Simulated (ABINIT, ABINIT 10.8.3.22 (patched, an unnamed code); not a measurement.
# Ca2H6Os (Fm-3m): one start, several treatments of the self-energy

How much does the gap of Ca2H6Os (Fm-3m) depend on the approximation to the self-energy?

Program: ABINIT 10.8.3.22 (patched build). Level of theory: PBEsol and many-body steps on it, plane waves. Results are calculated unless marked as measured.

## (1) The structure

Symmetry: Fm-3m, No. 225, cubic system. The conventional cell has a = 7.230 Å, b = 7.230 Å, c = 7.230 Å, α = 90.00°, β = 90.00°, γ = 90.00°. Ca has 12 H at 2.56 Å nearest. Nearest to H lie 1 Os at 1.71 Å and 4 H at 2.42 Å and 4 Ca at 2.56 Å. Os has 6 H at 1.71 Å nearest. Farther neighbours are not listed.

Coordinates:

```cif
data_structure
_symmetry_space_group_name_H-M 'Fm-3m'
_symmetry_Int_Tables_number 225
_cell_length_a 7.2296
_cell_length_b 7.2296
_cell_length_c 7.2296
_cell_angle_alpha 90.000
_cell_angle_beta 90.000
_cell_angle_gamma 90.000
_cell_volume 377.88
loop_
_atom_site_label
_atom_site_type_symbol
_atom_site_symmetry_multiplicity
_atom_site_Wyckoff_symbol
_atom_site_fract_x
_atom_site_fract_y
_atom_site_fract_z
_atom_site_occupancy
Ca1 Ca 8 c 0.25000 0.75000 0.75000 1
H1 H 24 e 0.23718 0.00000 0.00000 1
Os1 Os 4 a 0.00000 0.00000 0.00000 1
```

The cell and positions are those that the Materials Project relaxed with its own functionals (PBE, PBE+U or r2SCAN), kept fixed. Spin-orbit coupling is left out unless a step names it.

## (2) Empty states on the mesh, 2×2×2 mesh, 190 bands

This step: ABINIT 10.8.3.22 (patched build); DFT, PBEsol, plane waves, norm-conserving pseudopotentials.

The sums over transitions need many empty states on a uniform mesh; this step solves for them.

Contents of run.abi:

```
acell 3*1.0 Angstrom
rprim 
  -0.000000000000 3.614821300000 3.614821300000
  3.614821300000 -0.000000000000 3.614821300000
  3.614821300000 3.614821300000 -0.000000000000
ntypat 3
znucl 20 1 76
natom 9
typat 1 1 2 2 2 2 2 2 3
xred 
  0.250000000000 0.250000000000 0.250000000000
  0.750000000000 0.750000000000 0.750000000000
  0.762819760000 0.237180240000 0.237180240000
  0.237180240000 0.762819760000 0.762819760000
  0.237180240000 0.762819760000 0.237180240000
  0.762819760000 0.237180240000 0.762819760000
  0.237180240000 0.237180240000 0.762819760000
  0.762819760000 0.762819760000 0.237180240000
  0.000000000000 0.000000000000 0.000000000000
pp_dirpath "pseudos"
pseudos "Ca.upf, H.upf, Os.upf"
ecut 33
ngkpt 2 2 2
nshiftk 1
shiftk 0 0 0
kptopt 1
chksymbreak 0
iscf -2
irdden 1
istwfk *1
nband 190
nbdbuf 16
tolwfr 1e-09
nstep 60
prtvol 0
indata_prefix "in"
outdata_prefix "out"
tmpdata_prefix "tmp"
```

The run is started by

```sh
abinit run.abi > log
```

Numbers of over 12 decimals in the logs are rounded to 6 here.

What it wrote:

```text
.Version 10.8.3.22 of ABINIT. v10.8.2 released Aug 2026.

 Symmetries : space group Fm -3 m (#225); Bravais cF (face-center cubic)
[... echo of the input left out ...]
== DATASET  1 ==================================================================
-   mpi_nproc: 1, omp_nthreads: -1 (-1 if OMP is not activated)

--- !DatasetInfo
iteration_state: {dtset: 1, }
dimensions: {natom: 9, nkpt: 3, mband: 190, nsppol: 1, nspinor: 1, nspden: 1, mpw: 5817, }
cutoff_energies: {ecut:  33.0, pawecutdg:  -1.0, }
[...]
2.69139    2.69139    2.69139    2.72850    2.72850    2.72850    2.73674    2.73674
   2.73674    2.89049    2.89049    2.89050    2.90652    2.90653    2.90653    2.94158
   2.94176    2.94229    2.96615    2.96661    2.97020    2.97800
 prteigrs : prtvol=0 or 1, do not print more k-points.

== END DATASET(S) ==============================================================
================================================================================

 -outvars: echo values of variables after computation  --------
            nband         190
             nkpt           3
          spgroup         225
 [... the other variables as echoed above ...]

 Calculation completed.
```

Wall time 2 min (1 MPI rank of Arm Neoverse V2, shared host); peak memory 0.13 GiB.

Numbers from this step:

| Property | Result |
| --- | --- |
| gap | 2.604 eV |
| k of the valence top | 0.5, 0.5, 0 |
| k of the conduction bottom | 0.5, 0.5, 0 |
| least direct gap | 2.604 eV |
| k points computed | 3 |
| lowest point of the top converged band, above the valence top | 69.6299 eV |

On this mesh the gap is 2.604 eV.

The density comes from a self-consistent run that is not shown.

## (3) Screening, 2×2×2 mesh, 83 bands, screening to 114.3 eV

The RPA dielectric matrix is built and inverted for each q.

This step: RPA screening on PBEsol, plane waves, norm-conserving pseudopotentials.

run.abi, as its differences from that of step 2:

```diff
@@ -27,10 +27,11 @@
 chksymbreak 0
-iscf -2
-irdden 1
 istwfk *1
-nband 190
-nbdbuf 16
-tolwfr 1e-09
-nstep 60
-prtvol 0
+occopt 1
+irdwfk 1
+optdriver 3
+nband 83
+ecuteps 4.2
+inclvkb 2
+awtr 1
+symchi 1
 indata_prefix "in"
```

The run is started by

```sh
abinit run.abi > log
```

What it wrote:

```text
.Version 10.8.3.22 of ABINIT. v10.8.2 released Aug 2026.

 Symmetries : space group Fm -3 m (#225); Bravais cF (face-center cubic)
[... echo of the input left out ...]
== DATASET  1 ==================================================================
-   mpi_nproc: 1, omp_nthreads: -1 (-1 if OMP is not activated)

--- !DatasetInfo
iteration_state: {dtset: 1, }
dimensions: {natom: 9, nkpt: 3, mband: 83, nsppol: 1, nspinor: 1, nspden: 1, mpw: 5817, }
cutoff_energies: {ecut:  33.0, pawecutdg:  -1.0, }
electrons: {nelect:   4.20000000E+01, charge:   0.00000000E+00, occopt:   1.00000000E+00, tsmear:   1.00000000E-02, }

 SCREENING: Calculation of the susceptibility and dielectric matrices

 Based on a program developped by R.W. Godby, V. Olevano, G. Onida, and L. Reining.
 Incorporated in ABINIT by V. Olevano, G.-M. Rignanese, and M. Torrent.
.Using double precision arithmetic ; gwpc =  8

[... cell and pseudopotentials left out ...]
--------------------------------------------------------------------------------

 ==== K-mesh for the wavefunctions ====
 Number of points in the irreducible wedge :     3
[... list of points left out ...]
 Together with 48 symmetry operations and time-reversal symmetry
 yields     8 points in the full Brillouin Zone.

 ==== Q-mesh for the screening function ====
 Number of points in the irreducible wedge :     3
[... list of points left out ...]
 Together with 48 symmetry operations and time-reversal symmetry
 yields     8 points in the full Brillouin Zone.

 setmesh: FFT mesh size selected  =    36x   36x   36
          total number of points  =        46656

 vcoul_init : cutoff-mode = AUXILIARY_FUNCTION
 q-points for optical limit:   1
     1)      0.000010    0.000020    0.000030

- screening: taking advantage of time-reversal symmetry
- Maximum band index for partially occupied states nbvw = 21
- Remaining bands to be divided among processors   nbcw = 62
- Number of bands treated by each node ~62

 Number of electrons calculated from density =   42.0000; Expected =   42.0000
 average of density, n =  0.065881
 r_s =    1.5360
 omega_plasma =   24.7592 [eV]

 calculating chi0 at frequencies [eV] :
  1    0.000000E+00    0.000000E+00
  2    0.000000E+00    2.475921E+01

--------------------------------------------------------------------------------
  q-point number  1        q = ( 0.000000, 0.000000, 0.000000) [r.l.u.]
--------------------------------------------------------------------------------
[... chi0 elements left out ...]
 For q-point:  0.000010 0.000020 0.000030
  dielectric constant =   4.7287
  dielectric constant without local fields =   5.7233

  Average fulfillment of the sum rule on Im[epsilon] for q-point    1 :     53.43  [%]
[... wings left out ...]
  q-point number  2        q = ( 0.500000, 0.000000, 0.000000) [r.l.u.]
--------------------------------------------------------------------------------
[... chi0 elements left out ...]
  Average fulfillment of the sum rule on Im[epsilon] for q-point    2 :     61.84  [%]

 [... 1 further q-points ...]
```

Run time: 27 s. Hardware: 1 MPI rank; peak memory 0.39 GiB.

This step gave:

| Property | Result |
| --- | --- |
| ε∞ with local fields, on this mesh, along the program's q direction | 4.729 |
| the same without local fields | 5.723 |
| plasma frequency | 24.76 eV |
| plane waves in the screening matrix | 259 |

Local fields lower ε∞ by 17 %. On a Γ-centred mesh this coarse the value itself is usually too large, while a short band sum pulls it down.

## (4) G0W0, Godby-Needs plasmon pole

The self-energy is evaluated for the states that the input lists, and the levels follow from it, in one-shot runs by the linearised quasiparticle equation.

This step: G0W0 on PBEsol, plane waves, norm-conserving pseudopotentials.

run.abi, as its differences from that of step 3:

```diff
@@ -30,8 +30,17 @@
 irdwfk 1
-optdriver 3
+optdriver 4
 nband 83
+gwcalctyp 0
+ecutsigx 33
+symsigma 1
+nkptgw 2
+kptgw 
+  0.5000000000 0.5000000000 0.0000000000
+  0.0000000000 0.0000000000 0.0000000000
+bdgw 
+  20 23
+  19 23
 ecuteps 4.2
-inclvkb 2
-awtr 1
-symchi 1
+irdscr 1
+ppmodel 1
 indata_prefix "in"
```

The run is started by

```sh
abinit run.abi > log
```

What it wrote:

```text
.Version 10.8.3.22 of ABINIT. v10.8.2 released Aug 2026.

 Symmetries : space group Fm -3 m (#225); Bravais cF (face-center cubic)
[... echo of the input left out ...]
== DATASET  1 ==================================================================
-   mpi_nproc: 1, omp_nthreads: -1 (-1 if OMP is not activated)

--- !DatasetInfo
iteration_state: {dtset: 1, }
dimensions: {natom: 9, nkpt: 3, mband: 83, nsppol: 1, nspinor: 1, nspden: 1, mpw: 5817, }
cutoff_energies: {ecut:  33.0, pawecutdg:  -1.0, }
electrons: {nelect:   4.20000000E+01, charge:   0.00000000E+00, occopt:   1.00000000E+00, tsmear:   1.00000000E-02, }

 SIGMA: Calculation of the GW corrections

 Based on a program developped by R.W. Godby, V. Olevano, G. Onida, and L. Reining.
 Incorporated in ABINIT by V. Olevano, G.-M. Rignanese, and M. Torrent.
.Using double precision arithmetic ; gwpc =  8

[... cell and pseudopotentials left out ...]
--------------------------------------------------------------------------------

 ==== K-mesh for the wavefunctions ====
 Number of points in the irreducible wedge :     3
[... list of points left out ...]
 Together with 48 symmetry operations and time-reversal symmetry
 yields     8 points in the full Brillouin Zone.

 ==== Q-mesh for screening function ====
 Number of points in the irreducible wedge :     3
[... list of points left out ...]
 Together with 48 symmetry operations and time-reversal symmetry
 yields     8 points in the full Brillouin Zone.

 vcoul_init : cutoff-mode = AUXILIARY_FUNCTION
 q-points for optical limit:   1
     1)      0.000010    0.000020    0.000030
 setmesh: FFT mesh size selected  =    50x   50x   50
          total number of points  =       125000

 Number of electrons calculated from density =   42.0000; Expected =   42.0000
 average of density, n =  0.065881
 r_s =    1.5360
 omega_plasma =   24.7592 [eV]

 === KS Band Gaps ===
  >>>> For spin  1
   Minimum direct gap =   2.6043 [eV], located at k-point      :   0.5000  0.5000  0.0000
   Fundamental gap    =   2.6043 [eV], Top of valence bands at :   0.5000  0.5000  0.0000
                                       Bottom of conduction at :   0.5000  0.5000  0.0000
 SIGMA fundamental parameters:
 PLASMON POLE MODEL  1
 number of plane-waves for SigmaX                 5817
 number of plane-waves for SigmaC and W            259
 number of plane-waves for wavefunctions          5817
 number of bands                                    83
 number of independent spin polarizations            1
 number of spinorial components                      1
 number of k-points in IBZ                           3
 number of q-points in IBZ                           3
 number of symmetry operations                      48
 number of k-points in BZ                            8
 number of q-points in BZ                            8
 number of frequencies for dSigma/dE                 9
 frequency step for dSigma/dE [eV]                0.25
 number of omega for Sigma on real axis              0
 max omega for Sigma on real axis  [eV]           0.00
 zcut for avoiding poles [eV]                     0.10

 EPSILON^-1 parameters (SCR file):
 dimension of the eps^-1 matrix on file            259
 dimension of the eps^-1 matrix used               259
 number of plane-waves for wavefunctions          5817
 number of bands                                    83
 number of q-points in IBZ                           3
 number of frequencies                               2
 number of real frequencies                          1
 number of imag frequencies                          1

 matrix elements of self-energy operator (all in [eV])

 Perturbative Calculation

--- !SelfEnergy_ee
iteration_state: {dtset: 1, }
kpoint     : [   0.500,    0.500,    0.000, ]
spin       : 1
KS_gap     :    2.604
QP_gap     :    3.834
Delta_QP_KS:    1.230
data: !SigmaeeData |
     Band     E0 <VxcDFT>   SigX SigC(E0)      Z dSigC/dE  Sig(E)    E-E0       E
       20   4.616 -17.054 -19.640   3.181   0.799  -0.252 -16.579   0.475   5.091
       21   4.616 -17.054 -19.640   3.181   0.799  -0.252 -16.579   0.475   5.091
       22   7.221 -13.746  -8.661  -3.030   0.829  -0.206 -12.042   1.705   8.925
       23   8.171 -12.329  -6.155  -3.738   0.831  -0.203 -10.304   2.025  10.196

--- !SelfEnergy_ee
iteration_state: {dtset: 1, }
kpoint     : [   0.000,    0.000,    0.000, ]
spin       : 1
KS_gap     :    4.543
QP_gap     :    6.528
Delta_QP_KS:    1.985
data: !SigmaeeData |
     Band     E0 <VxcDFT>   SigX SigC(E0)      Z dSigC/dE  Sig(E)    E-E0       E
       19   4.447 -16.649 -19.388   3.180   0.798  -0.252 -16.297   0.352   4.799
       20   4.447 -16.649 -19.388   3.180   0.798  -0.252 -16.297   0.352   4.799
       21   4.447 -16.649 -19.388   3.180   0.798  -0.252 -16.297   0.352   4.799
       22   8.990 -14.735  -8.063  -3.825   0.821  -0.218 -12.398   2.338  11.327
       23   8.990 -14.735  -8.063  -3.825   0.821  -0.218 -12.398   2.338  11.327

== END DATASET(S) ==============================================================
================================================================================

 -outvars: echo values of variables after computation  --------
           etotal      0.0000000000E+00
            nband          83
             nkpt           3
          spgroup         225
 [... the other variables as echoed above ...]

 Calculation completed.
```

Elapsed: 11 s, on 1 MPI rank; peak memory 0.32 GiB.

Numbers from this step:

```
G0W0 gap on the points computed              : 3.834 eV
starting gap on the mesh                     : 2.604 eV
k of the valence top                         : 0.5, 0.5, 0
k of the conduction bottom                   : 0.5, 0.5, 0
Z at the valence top                         : 0.799
Z at the conduction bottom                   : 0.829
least direct G0W0 gap on the computed points : 3.834 eV
```

The gap on the mesh goes from 2.60 eV to 3.83 eV, a correction of +1.23 eV.

## (5) G0W0, von der Linden-Horsch plasmon pole

run.abi, as its differences from that of step 4:

```diff
@@ -44,3 +44,3 @@
 irdscr 1
-ppmodel 1
+ppmodel 3
 indata_prefix "in"
```

The run is started by

```sh
abinit run.abi > log
```

What it wrote:

```text
.Version 10.8.3.22 of ABINIT. v10.8.2 released Aug 2026.

 Symmetries : space group Fm -3 m (#225); Bravais cF (face-center cubic)
[... echo of the input left out ...]
== DATASET  1 ==================================================================
-   mpi_nproc: 1, omp_nthreads: -1 (-1 if OMP is not activated)

--- !DatasetInfo
iteration_state: {dtset: 1, }
dimensions: {natom: 9, nkpt: 3, mband: 83, nsppol: 1, nspinor: 1, nspden: 1, mpw: 5817, }
cutoff_energies: {ecut:  33.0, pawecutdg:  -1.0, }
electrons: {nelect:   4.20000000E+01, charge:   0.00000000E+00, occopt:   1.00000000E+00, tsmear:   1.00000000E-02, }

 SIGMA: Calculation of the GW corrections

 Based on a program developped by R.W. Godby, V. Olevano, G. Onida, and L. Reining.
 Incorporated in ABINIT by V. Olevano, G.-M. Rignanese, and M. Torrent.
.Using double precision arithmetic ; gwpc =  8

[... cell and pseudopotentials left out ...]
--------------------------------------------------------------------------------

 ==== K-mesh for the wavefunctions ====
 Number of points in the irreducible wedge :     3
[... list of points left out ...]
 Together with 48 symmetry operations and time-reversal symmetry
 yields     8 points in the full Brillouin Zone.

 ==== Q-mesh for screening function ====
 Number of points in the irreducible wedge :     3
[... list of points left out ...]
 Together with 48 symmetry operations and time-reversal symmetry
 yields     8 points in the full Brillouin Zone.

 vcoul_init : cutoff-mode = AUXILIARY_FUNCTION
 q-points for optical limit:   1
     1)      0.000010    0.000020    0.000030
 setmesh: FFT mesh size selected  =    50x   50x   50
          total number of points  =       125000

 Number of electrons calculated from density =   42.0000; Expected =   42.0000
[...]
number of omega for Sigma on real axis              0
 max omega for Sigma on real axis  [eV]           0.00
 zcut for avoiding poles [eV]                     0.10

 EPSILON^-1 parameters (SCR file):
 dimension of the eps^-1 matrix on file            259
 dimension of the eps^-1 matrix used               259
 number of plane-waves for wavefunctions          5817
 number of bands                                    83
 number of q-points in IBZ                           3
 number of frequencies                               2
 number of real frequencies                          1
 number of imag frequencies                          1

 matrix elements of self-energy operator (all in [eV])

 Perturbative Calculation

--- !SelfEnergy_ee
iteration_state: {dtset: 1, }
kpoint     : [   0.500,    0.500,    0.000, ]
spin       : 1
KS_gap     :    2.604
QP_gap     :    3.898
Delta_QP_KS:    1.294
data: !SigmaeeData |
     Band     E0 <VxcDFT>   SigX SigC(E0)      Z dSigC/dE  Sig(E)    E-E0       E
       20   4.616 -17.054 -19.640   3.020   0.860  -0.163 -16.681   0.373   4.990
       21   4.616 -17.054 -19.640   3.020   0.860  -0.163 -16.681   0.373   4.990
       22   7.221 -13.746  -8.661  -3.188   0.879  -0.138 -12.079   1.667   8.888
[...]
--- !SelfEnergy_ee
iteration_state: {dtset: 1, }
kpoint     : [   0.000,    0.000,    0.000, ]
spin       : 1
KS_gap     :    4.543
QP_gap     :    6.743
Delta_QP_KS:    2.200
data: !SigmaeeData |
     Band     E0 <VxcDFT>   SigX SigC(E0)      Z dSigC/dE  Sig(E)    E-E0       E
[...]
22   8.990 -14.735  -8.063  -3.896   0.874  -0.144 -12.308   2.427  11.417
       23   8.990 -14.735  -8.063  -3.896   0.874  -0.144 -12.308   2.427  11.417

== END DATASET(S) ==============================================================
================================================================================

 -outvars: echo values of variables after computation  --------
           etotal      0.0000000000E+00
            nband          83
             nkpt           3
          spgroup         225
 [... the other variables as echoed above ...]

 Calculation completed.
```

Wall time 6.6 s (1 MPI rank); peak memory 0.31 GiB.

Numbers from this step:

- G0W0 gap on the points computed: 3.898 eV
- starting gap on the mesh: 2.604 eV
- k of the valence top: 0.5, 0.5, 0
- k of the conduction bottom: 0.5, 0.5, 0
- Z at the valence top: 0.86
- Z at the conduction bottom: 0.879
- least direct G0W0 gap on the computed points: 3.898 eV

Against G0W0 in ABINIT (2×2×2 mesh, 83 bands, screening to 114.3 eV, Godby-Needs plasmon pole), the gap moves by +0.064 eV.

## (6) G0W0, Engel-Farid plasmon pole

run.abi, as its differences from that of step 5:

```diff
@@ -44,3 +44,3 @@
 irdscr 1
-ppmodel 3
+ppmodel 4
 indata_prefix "in"
```

The run is started by

```sh
abinit run.abi > log
```

What it wrote:

```text
.Version 10.8.3.22 of ABINIT. v10.8.2 released Aug 2026.

 Symmetries : space group Fm -3 m (#225); Bravais cF (face-center cubic)
[... echo of the input left out ...]
== DATASET  1 ==================================================================
-   mpi_nproc: 1, omp_nthreads: -1 (-1 if OMP is not activated)

--- !DatasetInfo
iteration_state: {dtset: 1, }
dimensions: {natom: 9, nkpt: 3, mband: 83, nsppol: 1, nspinor: 1, nspden: 1, mpw: 5817, }
cutoff_energies: {ecut:  33.0, pawecutdg:  -1.0, }
[...]
Band     E0 <VxcDFT>   SigX SigC(E0)      Z dSigC/dE  Sig(E)    E-E0       E
[...]
22   8.990 -14.735  -8.063  -3.771   0.829  -0.206 -12.329   2.406  11.396
       23   8.990 -14.735  -8.063  -3.771   0.829  -0.206 -12.329   2.406  11.396

== END DATASET(S) ==============================================================
================================================================================

 -outvars: echo values of variables after computation  --------
           etotal      0.0000000000E+00
            nband          83
             nkpt           3
          spgroup         225
 [... the other variables as echoed above ...]

 Calculation completed.
```

It took 6.6 s on 1 MPI rank; peak memory 0.31 GiB.

This step gave:

* G0W0 gap on the points computed: 3.874 eV
* starting gap on the mesh: 2.604 eV
* k of the valence top: 0.5, 0.5, 0
* k of the conduction bottom: 0.5, 0.5, 0
* least direct G0W0 gap on the computed points: 3.874 eV

Against G0W0 in ABINIT (2×2×2 mesh, 83 bands, screening to 114.3 eV, Godby-Needs plasmon pole), the gap moves by +0.040 eV.

(Continued in part 2 of 2.)

[Paths, hosts, dates, memory and timing lines, banners, echoed tables and standing remarks are left out of the program output.]

[Logs are printed without paths, hosts, clocks, repeated set-up lines and the standing remarks that a program may print on its own settings, such as how far it seeks lower states.]

[Runs of the session that timed out or met a known fault of the program may be left out.]

[Hosts, paths, dates, database ids (printed as entryN), source tags and the programs' standing remarks are cut or masked in the printed files.]

[G0W0 gaps are taken among the corrected bands and points alone; a level outside them can change the order at an edge.]

[Where the unnamed code stands beside ABINIT at settings called matched, ABINIT's density can come from a denser mesh and the files from another edition; pairs whose starting gaps differed by over 0.03 eV were left out, so agreement reads better than it is.]
